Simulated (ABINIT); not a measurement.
TaAlO4 (Cmmm), treated twice.

```
Ta Al O
1.0
     3.22436   -3.27999    0.00000
     3.22436    3.27999    0.00000
     0.00000    0.00000    3.01395
Ta Al O
1 1 4
Direct
  0.00000 0.00000 0.00000
  0.50000 0.50000 0.50000
  0.69180 0.69180 0.00000
  0.79844 0.20156 0.50000
  0.20156 0.79844 0.50000
  0.30820 0.30820 0.00000
```

The cell and positions are those that the Materials Project relaxed with its own functionals (PBE, PBE+U or r2SCAN), kept fixed. Spin-orbit coupling is left out unless a run names it.

The first (ABINIT, G0W0 on LDA, norm-conserving files, 2×2×4 mesh, 62 bands, screening to 106.1 eV, Godby-Needs plasmon pole) moved the gap on the mesh from 1.72 eV to 3.64 eV.

Q: What gap does the second give (ABINIT, evGW0 on LDA, norm-conserving files, 2×2×4 mesh, 62 bands, screening to 106.1 eV, Godby-Needs plasmon pole, carried to self-consistency)?

3.92 eV, that is +0.28 eV from the first. Updating the levels in G widens the gap a little.

The 2×2×4 mesh is coarse for this cell, which bears on the long-range parts of exchange and screening.

The many-body steps are scalar-relativistic: spin-orbit coupling is not in them.

Wall times in the study that this comes from, which may hold more runs than are used here (ABINIT, LDA, TaAlO4, 6 atoms, cutoff 36 Ha), all on 8 MPI ranks of Arm Neoverse V1, shared host:

| run | k-mesh | bands | screening cutoff | frequencies | runs | wall time |
| --- | --- | --- | --- | --- | --- | --- |
| SCF | 4×4×6 | – | – | – | 1 | 26 s |
| states at fixed density | 2×2×4 | 68 | – | – | 1 | 19 s |
| screening | 2×2×4 | 62 | 3.9 Ha | plasmon pole | 1 | 14 s |
| G0W0 self-energy | 2×2×4 | 62 | 3.9 Ha | plasmon pole | 1 | 3.8 s |
| evGW0 self-energy, one cycle | 2×2×4 | 62 | 3.9 Ha | plasmon pole | 3 | 29 s each |

Each time is that of one step. Some steps read the files of earlier runs, which need not all be listed here.

[Paths, hosts, dates, memory and timing lines, banners, echoed tables and standing remarks are left out of the program output.]

[Logs are printed without paths, hosts, clocks, repeated set-up lines and the standing remarks that a program may print on its own settings, such as how far it seeks lower states.]

[Runs of the session that timed out or met a known fault of the program may be left out.]

[Hosts, paths, dates, database ids (printed as entryN), source tags and the programs' standing remarks are cut or masked in the printed files.]

[G0W0 gaps are taken among the corrected bands and points alone; a level outside them can change the order at an edge.]

[Where the unnamed code stands beside ABINIT at settings called matched, ABINIT's density can come from a denser mesh and the files from another edition; pairs whose starting gaps differed by over 0.03 eV were left out, so agreement reads better than it is.]
